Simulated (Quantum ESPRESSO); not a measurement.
# Monolayer GaS, strain +1 %: surface electronic structure, part 5 of 5

How far below the vacuum do the levels of monolayer GaS, strain +1 % lie, and where along the normal do they sit?

Quantum ESPRESSO 7.5; DFT, PBEsol, plane waves, ultrasoft GBRV pseudopotentials, scalar-relativistic.

So far: The structure; Projected DOS and spectra; Relaxing the atoms; Self-consistent run; Planar potential and vacuum level; Bands by layer.

## (6) Bands by layer (continued)

A(k,E), top over k along the path and E. Zero: valence-band maximum.

Ten even steps from '_' (0.02 eV⁻¹) to '@' (2.11 eV⁻¹), each cell a mean:
```
____________....::::::------::::--======::..____..::==..____
............::::::..::::::::::::..____..::==----==--::......
..____..........::--..______....____________......________..
......::::----==--..::::....::::::....______________..::....
____......________::....::....::::----::::..____..::::..____
....________________..::..::::______..::::--------::..__....
________________________....______________......____________
____________________________________________________________
____________________________________________________________
____________________________________________________________
__________....::::::::::::::::::::::....____________________
______......________..--++--....______......________________
..::::..________::++##@@%%@@%%++==::..____..::::::::::::....
----::::::..::==++==++..__..====--==++++========------------
::::..__..==##++==--__________--==----==++++++++++--..::::::
____::--====::::::..____________::::________....::==--..____
__..::====::::::::::::::::::::::::::::::..::......::--::..__
------..______::..______________..::..______________..------
::..________::______________________::__________________..::
________..::__________________________::..__________________
....::::..______________________________::..__________......
......__....................................::::::::::::::..
```
Columns: k along the path (Å⁻¹) from 0 to 2.74; rows upwards: E (eV) from -6.31 to 5.49.

A(k,E), middle over k along the path and E. Zero: valence-band maximum.

Ten even steps from '0' (0.01 eV⁻¹) to '9' (0.76 eV⁻¹), each cell a mean:
```
542111233577887788996322499445
788887653367667521126998886777
322333335620001200000122211123
444579996221012352100000013544
237973111211111237532110157532
984100000011111001366666775589
100000000000100000001233200001
000000000000000000000000000000
000000000000000000000000000000
000000001110001110000000000000
000014554444444445531000000000
001563100001110000136410000000
787300000122222110001477778877
642211122110001111222233333456
442112432100000122233333332344
014533111000000011000123344210
001464311222222221334554443100
223100011000000001111000001322
210000100000000000100000000012
000001000000000000010000000000
001111233221111233201100000000
000136667899999876662111111110
```
Columns: k along the path (Å⁻¹) from 0 to 2.74; rows upwards: E (eV) from -6.31 to 5.49.

Peaks of A(k,E) at the labelled points: for each region the eleven nearest the zero at most, each over 6 % of that point's highest, and the highest may be left out; weight and spread sum the levels within three half widths or 0.3 eV, so near peaks share levels. Peaks of the spectral function, the first 40 of 74 rows:

| point | weight on | E (eV) | A (1/eV) | weight near the peak | rms spread of levels (eV) |
| --- | --- | --- | --- | --- | --- |
| K | total | -5.87 | 2.165 | 1 | 0 |
| K | total | -4.33 | 2.406 | 2 | 0.211 |
| K | total | -3.91 | 2.413 | 2 | 0.211 |
| K | total | -2.31 | 2.321 | 1 | 0 |
| K | total | -1.57 | 3.263 | 2 | 0.088 |
| K | total | 2.65 | 2.18 | 1 | 0 |
| K | total | 3.87 | 2.21 | 1 | 0 |
| K | total | 4.97 | 2.248 | 1 | 0 |
| K | top | -5.87 | 0.981 | 0.454 | 0 |
| K | top | -4.33 | 1.021 | 0.882 | 0.211 |
| K | top | -3.91 | 1.099 | 0.882 | 0.211 |
| K | top | -2.31 | 0.891 | 0.385 | 0 |
| K | top | -1.61 | 1.203 | 0.669 | 0.083 |
| K | top | 2.65 | 0.485 | 0.219 | 0 |
| K | top | 3.87 | 0.767 | 0.351 | 0 |
| K | top | 4.97 | 0.493 | 0.211 | 0 |
| K | middle | -5.87 | 0.203 | 0.092 | 0 |
| K | middle | -4.33 | 0.365 | 0.237 | 0.198 |
| K | middle | -3.91 | 0.216 | 0.237 | 0.198 |
| K | middle | -2.31 | 0.538 | 0.23 | 0 |
| K | middle | -1.45 | 1.288 | 0.661 | 0.065 |
| K | middle | 2.65 | 1.21 | 0.561 | 0 |
| K | middle | 3.87 | 0.677 | 0.298 | 0 |
| K | middle | 4.97 | 1.261 | 0.578 | 0 |
| Γ | total | -6.09 | 2.131 | 1 | 0 |
| Γ | total | -3.29 | 2.171 | 1 | 0 |
| Γ | total | -1.01 | 7.548 | 4 | 0.055 |
| Γ | total | -0.11 | 2.381 | 1 | 0 |
| Γ | total | 2.29 | 2.215 | 1 | 0 |
| Γ | total | 3.29 | 2.234 | 1 | 0 |
| Γ | total | 5.07 | 4.508 | 2 | 0 |
| Γ | top | -6.09 | 0.454 | 0.211 | 0 |
| Γ | top | -3.29 | 0.895 | 0.412 | 0 |
| Γ | top | -1.01 | 3.606 | 1.916 | 0.055 |
| Γ | top | -0.11 | 0.916 | 0.374 | 0 |
| Γ | top | 2.29 | 0.969 | 0.438 | 0 |
| Γ | top | 3.29 | 0.978 | 0.44 | 0 |
| Γ | top | 5.07 | 1.449 | 0.64 | 0 |
| Γ | middle | -6.09 | 1.224 | 0.578 | 0 |
| Γ | middle | -3.29 | 0.382 | 0.177 | 0 |

States with weight above 0.08 nearest the zero at K of the zone, within the window kept, -6.6 to 5.5 eV (levels that the program groups as degenerate share a row):

| E (eV) | weight, total | weight, top | weight, middle |
| --- | --- | --- | --- |
| -5.87 | 1.00 | 0.45 | 0.09 |
| -4.33 | 1.00 | 0.42 | 0.16 |
| -3.91 | 1.00 | 0.46 | 0.08 |
| -2.31 | 1.00 | 0.39 | 0.23 |
| -1.62 | 1.00 | 0.45 | 0.11 |
| -1.45 | 1.00 | 0.22 | 0.55 |
| 2.65 | 1.00 | 0.22 | 0.56 |
| 3.88 | 1.00 | 0.35 | 0.30 |
| 4.96 | 1.00 | 0.21 | 0.58 |

States with weight above 0.08 nearest the zero at Γ of the zone, within the window kept, -6.6 to 5.5 eV (levels that the program groups as degenerate share a row):

| E (eV) | weight, total | weight, top | weight, middle |
| --- | --- | --- | --- |
| -6.08 | 1.00 | 0.21 | 0.58 |
| -3.28 | 1.00 | 0.41 | 0.18 |
| -1.06 | 2.00 | 0.95 | 0.10 |
| -0.95 | 2.00 | 0.97 | 0.06 |
| -0.12 | 1.00 | 0.37 | 0.25 |
| 2.28 | 1.00 | 0.44 | 0.12 |
| 3.28 | 1.00 | 0.44 | 0.12 |
| 5.06 | 2.00 | 0.64 | 0.72 |

States with weight above 0.08 nearest the zero at M of the zone, within the window kept, -6.6 to 5.5 eV (levels that the program groups as degenerate share a row):

| E (eV) | weight, total | weight, top | weight, middle |
| --- | --- | --- | --- |
| -6.11 | 1.00 | 0.45 | 0.09 |
| -3.16 | 1.00 | 0.31 | 0.37 |
| -2.35 | 1.00 | 0.45 | 0.10 |
| -2.11 | 1.00 | 0.47 | 0.06 |
| -1.88 | 1.00 | 0.44 | 0.12 |
| -1.28 | 1.00 | 0.28 | 0.44 |
| 2.31 | 1.00 | 0.32 | 0.36 |
| 2.62 | 1.00 | 0.42 | 0.17 |
| 4.53 | 1.00 | 0.37 | 0.26 |
| 4.74 | 1.00 | 0.35 | 0.30 |

## (7) Summary of results

| Item | Value |
| --- | --- |
| ionisation potential | 6.16 eV |
| electron affinity (Kohn–Sham) | 3.88 eV |

In words: The valence top of monolayer GaS, strain +1 % lies 6.16 eV below the vacuum and the lowest empty level 3.88 eV. The gap on the path is indirect, from a point between K and Γ to Γ. The scalar-relativistic gap is 0.81 eV wider than in the crystal as given, the usual direction, since the bands that disperse along the stacking narrow in few sheets; relaxation of the sheet may add to it. The strain counts from the parent's lattice, not from this functional's own. The affinity uses the Kohn–Sham gap, which is too small, so the true affinity is lower and the true ionisation potential usually higher.

Wall times in the study that this comes from, which may hold more runs than are used here (GaS, cutoff 544.2 eV), on shared hosts:

| program | run | level | atoms | k-mesh | hardware | wall time |
| --- | --- | --- | --- | --- | --- | --- |
| Quantum ESPRESSO's pw.x | SCF | PBEsol | 8 | 12×12×2 | 4 MPI ranks of Intel Xeon at 2.50GHz (Skylake/Cascade Lake) | 7.5 min |
| Quantum ESPRESSO's projwfc.x | projections | PBEsol | 8 | 12×12×2 | 4 MPI ranks of Intel Xeon at 2.50GHz (Skylake/Cascade Lake) | 14 s |
| Quantum ESPRESSO's pw.x | relaxation of atoms | PBEsol+D3(BJ) | 4 | 6×6×1 | 4 MPI ranks of Intel Xeon at 2.50GHz (Skylake/Cascade Lake) | 7.9 min |
| Quantum ESPRESSO's pw.x | SCF | PBEsol | 4 | 12×12×1 | 4 MPI ranks of Intel Xeon at 2.50GHz (Skylake/Cascade Lake) | 2.6 min |
| Quantum ESPRESSO's pp.x and average.x | post-processing | PBEsol | 4 | 12×12×1 | 1 thread of Intel Xeon at 2.50GHz (Skylake/Cascade Lake) | 7.5 s |
| Quantum ESPRESSO's pw.x | bands at fixed density | PBEsol | 4 | – | 4 MPI ranks of Intel Xeon at 2.50GHz (Skylake/Cascade Lake) | 2 min |

Each time is that of one step. Some steps read the files of earlier runs, which need not all be listed here.

[Logs are printed without paths, hosts, clocks, repeated set-up lines and the standing remarks that a program may print on its own settings, such as how far it seeks lower states.]

[Hosts, paths, dates, database ids (printed as entryN), source tags and the programs' standing remarks are cut or masked in the printed files.]

[Maps of the electrostatic potential energy from the unnamed code leave out the sawtooth potential of an applied field or a dipole correction, so their vacuum need not be flat; work functions include it.]
